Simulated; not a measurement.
## Bilayer HfBrN: surface electronic structure

Aim: the bands that angle-resolved photoemission would see on bilayer HfBrN, and the vacuum level. Spin–orbit coupling is left out of the bands unless a step names it.

Main program and level: unnamed code; DFT, PBEsol, plane-wave PAW, default files, scalar-relativistic.

**1. The starting structure**

Symmetry: R-3m, No. 166, trigonal system. The conventional cell has a = 3.605 Å, b = 3.605 Å, c = 30.197 Å, α = 90.00°, β = 90.00°, γ = 120.00°. Hf has 4 N at 2.12 to 2.14 Å and 3 Br at 2.87 Å nearest. Nearest to Br lie 3 Hf at 2.87 Å. N has 4 Hf at 2.12 to 2.14 Å nearest. Farther neighbours and most contacts between anions are not listed.

**2. The crystal that the slab is cut from**

The crystal itself, as given and without relaxation, is the reference for what the surface changes.

input.yaml

```yaml
crystal:
  lattice:
    - [1.8022550443, 1.040532435, 10.0658249692]
    - [-1.8022550443, 1.040532435, 10.0658249692]
    - [0.0, -2.0810648699, 10.0658249692]
  atoms:
    - { symbol: Hf, position: [0.79076912, 0.79076912, 0.79076912] }
    - { symbol: Hf, position: [0.20923088, 0.20923088, 0.20923088] }
    - { symbol: Br, position: [0.60799852, 0.60799852, 0.60799852] }
    - { symbol: Br, position: [0.39200148, 0.39200148, 0.39200148] }
    - { symbol: "N", position: [0.86176824, 0.86176824, 0.86176824] }
    - { symbol: "N", position: [0.13823176, 0.13823176, 0.13823176] }
kpoints:
  mp_grid: { grid: [8, 8, 8] }
scf:
  occupations: { method: fermi_dirac, width: 0.02 }
  n_extra_bands: 4
hamiltonian:
  xc: pbesol
  pseudopotentials: { kind: paw }
output:
  forces: true
  stress: true
```

The run is started by

```
$ dft run input.yaml --threads 4 --pin off --max-ram 14336MiB --backend cpu --events-out ev --progress --plain --runs-dir out
```

Numbers of over 12 decimals in the logs are rounded to 6 here.

The log of the run:

```text
basis.fft_grid_basis auto: the FFT boxes are laid along the combinations [[1, 0, -1], [0, 1, -1], [0, 0, 1]] of the cell's own vectors, 3.605, 3.605 and 10.279 Å long. The dense box has 25×25×72 points. Along the cell's own vectors, as sized, it would have 72×72×72, 8.29 times as many. Of the 12 symmetry operations that the crystal satisfies within crystal.symmetry.tolerance (time reversal apart; of a slab, those tha [...]
scf.n_extra_bands = 4 over 38 filled bands (N_el = 76.0): the run solves 42 bands
Engine: dft, aarch64-unknown-linux-gnu
Pseudopotentials: kind: paw
Pseudopotential: Hf, paw, valence charge 26, recommended cutoff 420 eV (normal), Hf.paw
Pseudopotential: Br, paw, valence charge 7, recommended cutoff 420 eV (normal), Br.paw
Pseudopotential: N, paw, valence charge 5, recommended cutoff 420 eV (normal), N.paw
Functional definition: PBEsol
  exchange = pbesol_x
  correlation = pbesol_c
Crystal: 6 atoms, lattice volume = 113.259 Å³
Basis set: ecut = 420 eV, 2181 PW (Γ), FFT grids on a1−a3, a2−a3, a3, exchange–correlation on 50×50×144 points (8 copies of the dense FFT grid, shifted against one another)
Bands: 42, of which v1, the nominal top of the filled ones, is band 38 counted from 1 (37 counted from 0)
Symmetry: 12 space group operations
Space group: R-3m (ITA 166), of the structure as read, at distance tolerance 4.8e-5 Å
k-points: 65 of 512
Non-local potential: Hf, projectors of the file, l = 0: 3, l = 1: 2, l = 2: 2, l = 3: 3
Non-local potential: Br, projectors of the file, l = 0: 2, l = 1: 2, l = 2: 2
Non-local potential: N, projectors of the file, l = 0: 2, l = 1: 2, l = 2: 1
PAW form: soft (Blöchl's): semilocal exchange-correlation on the pseudo side does not see the compensation charge
PAW frozen core: Hf, regenerated for the run's functional, and the local potential with it (the file was generated under x = pbe(κ = 0.804, μ = 0.219515), c = pbe(β = 0.066725))
PAW frozen core: Br, regenerated for the run's functional, and the local potential with it (the file was generated under x = pbe(κ = 0.804, μ = 0.219515), c = pbe(β = 0.066725))
PAW frozen core: N, regenerated for the run's functional, and the local potential with it (the file was generated under x = pbe(κ = 0.804, μ = 0.219515), c = pbe(β = 0.066725))
PAW one-centre angular grid: Hf, 590 points (default); XC on 64 Gauss nodes
PAW one-centre angular grid: Br, 110 points (default); XC on 64 Gauss nodes
PAW one-centre angular grid: N, 110 points (default); XC on 64 Gauss nodes
Initial density: superposition of atomic densities (neutral atoms: chi_scale 0, normalization atom), corrected by the library's trained network
Initial wavefunctions: pseudopotential atomic-orbital guess
Functional: x = pbesol(κ = 0.804, μ = 0.123457), c = pbesol(β = 0.046)
SCF iter   1: F=—  HF=-37436.432920 eV  |F-HF|=—  |Δ(HF+E_count)|=         —  Δρ=9.00e-3  dr2=1.34e-1  ethr=1.77e-3  ⟨swp⟩=7.3  Hψ=10674  notcnv=0
preconditioner: auto → Resta (q_TF=auto, 2.553 Å⁻¹)  ε∞=4.6  [insulator: Δε(μ)=1.758 eV  Ē_g=15.563 eV  σ=0.020 eV  W_gap=1.00  n_scr=38 (ndim 8)  ℏωp=29.6 eV  f_vac=0.122  D(μ)=0.00/eV (n_scr^D=0)  ε∞_Penn≈4.6]
SCF iter   2: F=—  HF=-37436.402218 eV  |F-HF|=—  |Δ(HF+E_count)|=   3.07e-2  Δρ=2.14e-3  dr2=1.00e-2  ethr=1.76e-4  ⟨swp⟩=2.6  Hψ=5574  notcnv=0
SCF iter   3: F=—  HF=-37436.401187 eV  |F-HF|=—  |Δ(HF+E_count)|=   1.03e-3  Δρ=1.19e-3  dr2=1.75e-3  ethr=1.32e-5  ⟨swp⟩=2.8  Hψ=5182  notcnv=0
SCF iter   4: F=—  HF=-37436.401232 eV  |F-HF|=—  |Δ(HF+E_count)|=   4.55e-5  Δρ=5.11e-4  dr2=2.57e-4  ethr=2.30e-6  ⟨swp⟩=2.1  Hψ=4571  notcnv=0
SCF iter   5: F=—  HF=-37436.401294 eV  |F-HF|=—  |Δ(HF+E_count)|=   6.18e-5  Δρ=1.27e-4  dr2=3.22e-5  ethr=3.38e-7  ⟨swp⟩=2.1  Hψ=4669  notcnv=0
SCF iter   6: F=—  HF=-37436.401314 eV  |F-HF|=—  |Δ(HF+E_count)|=   2.01e-5  Δρ=6.64e-5  dr2=6.29e-6  ethr=4.24e-8  ⟨swp⟩=3.0  Hψ=6504  notcnv=0
SCF iter   7: F=—  HF=-37436.401322 eV  |F-HF|=—  |Δ(HF+E_count)|=   7.84e-6  Δρ=1.91e-5  dr2=7.88e-7  ethr=8.27e-9  ⟨swp⟩=2.1  Hψ=5213  notcnv=0
SCF iter   8: F=-37436.401323 eV  HF=-37436.401323 eV  |F-HF|=5.09e-8  |Δ(HF+E_count)|=   1.20e-6  Δρ=4.15e-6  dr2=3.49e-8  ethr=1.32e-10  ⟨swp⟩=4.1  Hψ=13778  notcnv=0
SCF 1 converged in 8 iterations: F = -37436.401323 eV  dr2 = 3.49e-8
  greatest PAW one-centre occupation: 0.998 electrons in one spin orbital (limit 2), on the Hf atom at site 1 (counted from 0), in its partial waves of l = 3
SCF converged after 8 iterations
Free energy (F): -37436.401323 eV
Harris-Foulkes:  -37436.401323 eV  (|F-HF|=5.09e-8)
Internal energy: -37436.401323 eV  (E = F + TS)
E sigma→0 (E₀):  -37436.401323 eV
Fermi energy:    11.121897 eV
--- Per-component energies (eV) ---
  E_band       = -316.855247
  E_kinetic    = 1373.510070
  E_local      = -22970.812988  (includes V_loc(G=0)·N_el)
  E_nonlocal   = -2242.414400
  E_hartree    = 10817.593994
  E_xc         = -1238.264582
  E_vxc        = -892.777889  (∫ρ·V_xc dr)
  E_paw        = -18264.303606  (= ΣΔE_a)
  E_vpaw       = 2780.450218  (= ΣTr[D̂ρ^β])
  E_aug_tail   = 0.000183  (compensation charges beyond the density's cutoff)
  E_ewald      = -4914.452916
  E_core_change = 2.742921  (= ΣΔE_core)
  E_smearing   = -0.000000  (= −TS)
  E_closure    = 0.000000  (closes the sum)
  Σ components = -37436.401323   (vs F -37436.401323, Δ=0.00e0)
--- Forces (eV/Å), atoms counted from 1 ---
  atom   1  Hf     0.00000000    -0.00000000    -0.03471480
  atom   2  Hf     0.00000000     0.00000000     0.03471480
  atom   3  Br     0.00000000    -0.00000000    -0.13598174
  atom   4  Br     0.00000000     0.00000000     0.13598174
  atom   5  N      0.00000000     0.00000000     0.05780132
  atom   6  N      0.00000000    -0.00000000    -0.05780132
  max |Σ_I F_I| component: 0.00e0 eV/Å
--- Stress (GPa, compression-positive) ---
       -1.266308       0.000000       0.000000
        0.000000      -1.266308       0.000000
        0.000000       0.000000      -0.927097
  P = ⅓ Tr σ = -1.1532 GPa (-11.532 kbar)
```

Elapsed: 6.2 s, on 4 threads of Arm Neoverse V1, shared host; peak memory 0.57 GiB; 20 s of CPU time.

Numbers from this step:

| Item | Value |
| --- | --- |
| free energy | -37436.4013 eV |
| Fermi energy | 11.12 eV |
| gap by band count | 1.928 eV |
| symmetry operations | 12 |
| pressure | -1.153 GPa |

Forces of up to 0.14 eV/Å remain, so this geometry is not at rest at this level.

**3. Relaxation**

System of this step: HfBrN. The cell holds 12 atoms: 4 Br, 4 Hf and 4 N. Cell: a = 3.605 Å, b = 3.605 Å, c = 31.588 Å, α = 90.0°, β = 90.0°, γ = 120.0°. It derives from HfBrN. How the cell was made: sheets cut from a layered crystal; 2 sheets. Regions: L1, 1 atom (1 Br); L2, 2 atoms (1 N and 1 Hf); L3, 2 atoms (1 Hf and 1 N); mid, 2 atoms (2 Br); rest, 5 atoms (2 Hf, 2 N and 1 Br). Vacuum lies along c.

Levels and vacuum steps follow bond lengths, so the atoms are relaxed first. A dispersion term is on, which sets the spacing of the sheets.

input.yaml

```yaml
crystal:
  lattice:
    - [3.604510089, 0.0, 0.0]
    - [-1.802255044, 3.121597305, 0.0]
    - [0.0, 0.0, 31.5883901647]
  atoms:
    - { symbol: Br, position: [0.0, 0.0, 0.762570996] }
    - { symbol: Hf, position: [0.666666667, 0.333333333, 0.700017925] }
    - { symbol: "N", position: [0.333333333, 0.666666667, 0.686510767] }
    - { symbol: "N", position: [0.666666667, 0.333333333, 0.632145072] }
    - { symbol: Hf, position: [0.333333333, 0.666666667, 0.618637914] }
    - { symbol: Br, position: [0.0, 0.0, 0.556084842] }
    - { symbol: Br, position: [0.333333333, 0.666666667, 0.443915158] }
    - { symbol: Hf, position: [0.0, 0.0, 0.381362086] }
    - { symbol: "N", position: [0.666666667, 0.333333333, 0.367854928] }
    - { symbol: "N", position: [0.0, 0.0, 0.313489233] }
    - { symbol: Hf, position: [0.666666667, 0.333333333, 0.299982075] }
    - { symbol: Br, position: [0.333333333, 0.666666667, 0.237429004] }
kpoints:
  mp_grid: { grid: [6, 6, 1] }
scf:
  occupations: { method: fermi_dirac, width: 0.02 }
  n_extra_bands: 11
hamiltonian:
  xc: pbesol
  pseudopotentials: { kind: paw }
  dispersion: d3bj
output:
  forces: true
  write_potential: true
  volumetric_format: []
relax:
  f_tol: 0.03
  max_steps: 45
  cell: { fix: [c, alpha, beta] }
```

The log of the run:

```text
[...]
Crystal: 12 atoms, lattice volume = 355.427 Å³
Basis set: ecut = 420 eV, 6849 PW (Γ), exchange–correlation on 50×50×432 points (8 copies of the dense FFT grid, shifted against one another)
Bands: 87, of which v1, the nominal top of the filled ones, is band 76 counted from 1 (75 counted from 0)
Symmetry: 12 space group operations
[...]
k-points: 7 of 36
[...]
SCF iter   1: F=—  HF=-74875.779910 eV  |F-HF|=—  |Δ(HF+E_count)|=         —  Δρ=7.20e-3  dr2=3.33e-1  ethr=1.77e-3  ⟨swp⟩=8.4  Hψ=2627  notcnv=0
[...]
SCF iter   9: F=-74875.715626 eV  HF=-74875.715626 eV  |F-HF|=1.34e-8  |Δ(HF+E_count)|=   4.53e-9  Δρ=1.92e-6  dr2=3.12e-8  ethr=6.58e-11  ⟨swp⟩=9.0  Hψ=5583  notcnv=0
SCF 1 converged in 9 iterations: F = -74875.715626 eV  dr2 = 3.12e-8
[...]
relax step   1: F+E_penalty+E_count = -74875.71562628 eV  Δ(F+E_penalty+E_count) = +0.000e0 eV  max|allowed force component| = 2.189e-1 eV/Å  Δτ_max = 0.0000 Å  P = -1.971 GPa  Ω = 355.427 Å³  fix = [c, alpha, beta]  reactions: c -1.610 GPa  (9 SCF iters, dr2 threshold 1.00e-7 eV, accepted)
Crystal: 12 atoms, lattice volume = 347.029 Å³
Basis set: ecut = 420 eV, 6699 PW (Γ), exchange–correlation on 50×50×432 points (8 copies of the dense FFT grid, shifted against one another)
[...]
iter 1 solved again at ethr=5.67e-4 eV; its pass at ethr=3.10e-3 eV (dr2=8.62e-1 eV) is discarded
[...]
SCF iter   8: F=-74875.799224 eV  HF=-74875.799224 eV  |F-HF|=6.31e-8  |Δ(HF+E_count)|=   7.12e-7  Δρ=8.18e-6  dr2=2.09e-7  ethr=7.89e-10  ⟨swp⟩=12.0  Hψ=6487  notcnv=0
SCF 2 converged in 8 iterations: F = -74875.799224 eV  dr2 = 2.09e-7
[...]
relax step   2: F+E_penalty+E_count = -74875.79922354 eV  Δ(F+E_penalty+E_count) = -8.360e-2 eV  max|allowed force component| = 2.380e-1 eV/Å  Δτ_max = 0.1934 Å  P = +0.594 GPa  Ω = 347.029 Å³  energy of the carried Pulay correction = +7.543e-3 eV  fix = [c, alpha, beta]  reactions: c +0.720 GPa  (8 SCF iters, dr2 threshold 1.20e-6 eV, accepted)
Crystal: 12 atoms, lattice volume = 346.825 Å³
[...]
SCF iter   8: F=-74875.827361 eV  HF=-74875.827361 eV  |F-HF|=7.04e-8  |Δ(HF+E_count)|=   7.20e-7  Δρ=1.00e-5  dr2=2.91e-7  ethr=7.89e-10  ⟨swp⟩=12.6  Hψ=6546  notcnv=0
SCF 3 converged in 8 iterations: F = -74875.827361 eV  dr2 = 2.91e-7
relax step   3: F+E_penalty+E_count = -74875.82736139 eV  Δ(F+E_penalty+E_count) = -2.814e-2 eV  max|allowed force component| = 1.276e-1 eV/Å  Δτ_max = 0.1947 Å  P = +0.294 GPa  Ω = 346.825 Å³  energy of the carried Pulay correction = +7.728e-3 eV  fix = [c, alpha, beta]  reactions: c +0.108 GPa  (8 SCF iters, dr2 threshold 1.20e-6 eV, accepted)
[...]
relax step   4: F+E_penalty+E_count = -74875.82843318 eV  Δ(F+E_penalty+E_count) = -1.072e-3 eV  max|allowed force component| = 1.761e-1 eV/Å  Δτ_max = 0.0172 Å  P = -0.155 GPa  Ω = 348.493 Å³  energy of the carried Pulay correction = +6.215e-3 eV  fix = [c, alpha, beta]  reactions: c -0.157 GPa  (6 SCF iters, dr2 threshold 1.02e-6 eV, accepted)
[...]
relax step   5: F+E_penalty+E_count = -74875.83037568 eV  Δ(F+E_penalty+E_count) = -1.943e-3 eV  max|allowed force component| = 5.844e-2 eV/Å  Δτ_max = 0.0521 Å  P = +0.013 GPa  Ω = 348.396 Å³  energy of the carried Pulay correction = +6.303e-3 eV  fix = [c, alpha, beta]  reactions: c -0.026 GPa  (7 SCF iters, dr2 threshold 1.20e-6 eV, accepted)
[...]
relax step   6: F+E_penalty+E_count = -74875.83135401 eV  Δ(F+E_penalty+E_count) = -9.783e-4 eV  max|allowed force component| = 5.767e-3 eV/Å  Δτ_max = 0.0187 Å  P = +0.001 GPa  Ω = 348.254 Å³  energy of the carried Pulay correction = +6.431e-3 eV  fix = [c, alpha, beta]  reactions: c -0.028 GPa  (7 SCF iters, dr2 threshold 2.13e-7 eV, accepted)
Basis set: ecut = 420 eV, 6711 PW (Γ), exchange–correlation on 48×48×432 points (8 copies of the dense FFT grid, shifted against one another)
[...]
SCF iter   1: F=—  HF=-74875.825345 eV  |F-HF|=—  |Δ(HF+E_count)|=         —  Δρ=6.44e-5  dr2=2.21e-6  ethr=1.12e-6  ⟨swp⟩=4.0  Hψ=4623  notcnv=0
eigensolver tolerance schedule: the retry pair's looser diagonalisation over-reported the residual by 770.68 of it (diagonalisation noise at 0.39 of the residual, at the tolerance the schedule requests for it); recorded, not acted on — ethr = c·dr2/N_el stays at c = 1.0e-1
SCF iter   2: F=—  HF=-74875.825570 eV  |F-HF|=—  |Δ(HF+E_count)|=   2.25e-4  Δρ=3.34e-5  dr2=9.99e-7  ethr=1.46e-9  ⟨swp⟩=4.0  Hψ=1909  notcnv=0
[...]
SCF iter   7: F=-74875.825571 eV  HF=-74875.825571 eV  |F-HF|=1.31e-10  |Δ(HF+E_count)|=  5.82e-11  Δρ=3.77e-8  dr2=4.40e-12  ethr=1.00e-12  ⟨swp⟩=8.1  Hψ=3756  notcnv=0
SCF 7 converged in 7 iterations: F = -74875.825571 eV  dr2 = 4.40e-12
relax step   7: F+E_penalty+E_count = -74875.82557108 eV  Δ(F+E_penalty+E_count) = +5.783e-3 eV  max|allowed force component| = 5.993e-3 eV/Å  Δτ_max = 0.0000 Å  P = -0.021 GPa  Ω = 348.254 Å³  fix = [c, alpha, beta]  reactions: c -0.038 GPa  stress off target by 1.27e-2 GPa on what of the cell is left free  SCF on the basis re-selected at this cell (its energy is not comparable with the rows above)  (7 SCF iters)
basis re-selected at this cell: Δ(F+E_penalty+E_count) = +5.783e-3 eV, ΔP = -0.022 GPa vs the last step (what re-selecting the basis moved, of the pressure what is left beyond the Pulay correction that the steps carried, after the strain that the cell walked since its last selection, with what the two solves' SCF thresholds leave and, on support functions, any second-order correction that the steps lacked; it is no measure of the basis error at this ecutwfc). The dense FFT grid was sized anew with the basis: this SCF ran on 24×24×216 points, the steps before it on 25×25×216, so part of this shift can come from that change (see relax.cell in the input reference). [rest of the remark cut]
SCF converged after 7 iterations
Free energy (F): -74875.825571 eV
[...]
Internal energy: -74875.825571 eV  (E = F + TS)
E sigma→0 (E₀):  -74875.825571 eV
Fermi energy:    5.441039 eV
[...]
--- Forces (eV/Å), atoms counted from 1 ---
  atom   1  Br     0.00000000    -0.00000000     0.00071030
  atom   2  Hf    -0.00000000    -0.00000000    -0.00599339
  atom   3  N      0.00000000     0.00000000    -0.00456824
  atom   4  N     -0.00000000    -0.00000000     0.00567343
  atom   5  Hf     0.00000000     0.00000000     0.00192743
  atom   6  Br     0.00000000    -0.00000000    -0.00068019
  atom   7  Br    -0.00000000     0.00000000     0.00068019
  atom   8  Hf    -0.00000000     0.00000000    -0.00192743
  atom   9  N      0.00000000     0.00000000    -0.00567343
  atom  10  N     -0.00000000    -0.00000000     0.00456824
  atom  11  Hf     0.00000000     0.00000000     0.00599339
  atom  12  Br    -0.00000000     0.00000000    -0.00071030
  max |Σ_I F_I| component: 9.25e-17 eV/Å
--- Stress (GPa, compression-positive) ---
       -0.012734       0.000000       0.000000
        0.000000      -0.012734       0.000000
        0.000000       0.000000      -0.038172
  P = ⅓ Tr σ = -0.0212 GPa (-0.212 kbar)
--- Band table (eV; the first three rows and the last of 7) ---
  k-point 0: bands = [... 72 lower, 3.9241, 3.9241, 4.2076, 4.5221, 7.6195, 7.6195, 7.6236, 7.6236, ... 7 higher]
  k-point 1: bands = [... 72 lower, 3.6222, 3.7041, 4.2108, 4.3236, 7.7518, 7.8199, 7.8294, 7.8435, ... 7 higher]
  k-point 2: bands = [... 72 lower, 3.2616, 3.3398, 3.6537, 3.8468, 8.1169, 8.1572, 8.1912, 8.2006, ... 7 higher]
  k-point 6: bands = [... 72 lower, 2.9174, 3.0031, 4.0059, 4.0059, 6.3877, 6.3877, 7.6119, 7.6119, ... 7 higher]
--- Relaxed structure (6 steps of the walk, 6 accepted, 1 SCFs on fresh bases) ---
  F+E_penalty+E_count = -74875.82557108 eV   max|allowed force component| = 5.993e-3 eV/Å   (the final SCF, on the basis selected at the relaxed cell)
  cell:  # Å, volume = 348.2545 Å³
    - [3.567954, -2.857475106094781e-10, 0]
    - [-1.783977, 3.089939, 0]
    - [0, 0, 31.5883901647]
  atoms:
    - { symbol: Br, position: [0, 0, 0.752986] }
    - { symbol: Hf, position: [0.666667, 0.333333, 0.690967] }
    - { symbol: N, position: [0.333333, 0.666667, 0.677368] }
    - { symbol: N, position: [0.666667, 0.333333, 0.622946] }
    - { symbol: Hf, position: [0.333333, 0.666667, 0.609354] }
    - { symbol: Br, position: [0, 0, 0.547604] }
    - { symbol: Br, position: [0.333333, 0.666667, 0.452396] }
    - { symbol: Hf, position: [0, 0, 0.390646] }
    - { symbol: N, position: [0.666667, 0.333333, 0.377054] }
    - { symbol: N, position: [0, 0, 0.322632] }
    - { symbol: Hf, position: [0.666667, 0.333333, 0.309033] }
    - { symbol: Br, position: [0.333333, 0.666667, 0.247014] }
```

Wall time 34 s (4 threads); peak memory 1.1 GiB.

Relaxation path:

```
step  energy less that of the first step (eV)  largest force component (eV/Å)  pressure (GPa)  volume (Å³)
   1                                   0.0000                          0.2189           -1.97       355.43
   2                                  -0.0836                          0.2380            0.59       347.03
   3                                  -0.1117                          0.1276            0.29       346.82
   4                                  -0.1128                          0.1761           -0.16       348.49
   5                                  -0.1147                          0.0584            0.01       348.40
   6                                  -0.1157                          0.0058            0.00       348.25
  7*                                  -0.1099                          0.0060           -0.02       348.25
```

Relaxation steps marked * repeat the geometry before them on a plane-wave basis chosen anew for their cell, so energy and pressure can jump there.

The run keeps the 12 symmetry operations that it works with, so distortions that break them were not tested.

```
cell as run  before  after  change
      a (Å)   3.605  3.568  -1.0 %
      b (Å)   3.605  3.568  -1.0 %
```

The atoms that moved most (Å, along periodic axes as changes of fractional coordinates times the final cell, across vacuum about the mean position):

| atom | dx | dy | dz | length |
| --- | --- | --- | --- | --- |
| Br1 | 0.000 | 0.000 | -0.303 | 0.303 |
| Br12 | 0.000 | 0.000 | 0.303 | 0.303 |
| Hf5 | 0.000 | 0.000 | -0.293 | 0.293 |
| Hf8 | 0.000 | 0.000 | 0.293 | 0.293 |
| N9 | 0.000 | 0.000 | 0.291 | 0.291 |
| N4 | 0.000 | 0.000 | -0.291 | 0.291 |
| N10 | 0.000 | 0.000 | 0.289 | 0.289 |
| N3 | 0.000 | 0.000 | -0.289 | 0.289 |

A gap read on the k-mesh alone can miss the band edges.

This step gave:

```
free energy                                                         : -74875.8256 eV
Fermi energy                                                        : 5.441 eV
pressure                                                            : -0.02121 GPa
gap on the k-mesh                                                   : 1.866 eV
ionisation potential, upper face                                    : 6.056 eV
upper vacuum level less the lowest empty level (Kohn–Sham affinity) : 4.190 eV
ionisation potential, lower face                                    : 6.056 eV
```

The relaxation ends with a largest force component of 0.0060 eV/Å.

(Continued in part 2 of 3.)

[Logs are printed without paths, hosts, clocks, repeated set-up lines and the standing remarks that a program may print on its own settings, such as how far it seeks lower states.]

[Hosts, paths, dates, database ids (printed as entryN), source tags and the programs' standing remarks are cut or masked in the printed files.]

[Maps of the electrostatic potential energy from the program leave out the sawtooth potential of an applied field or a dipole correction, so their vacuum need not be flat; work functions include it.]
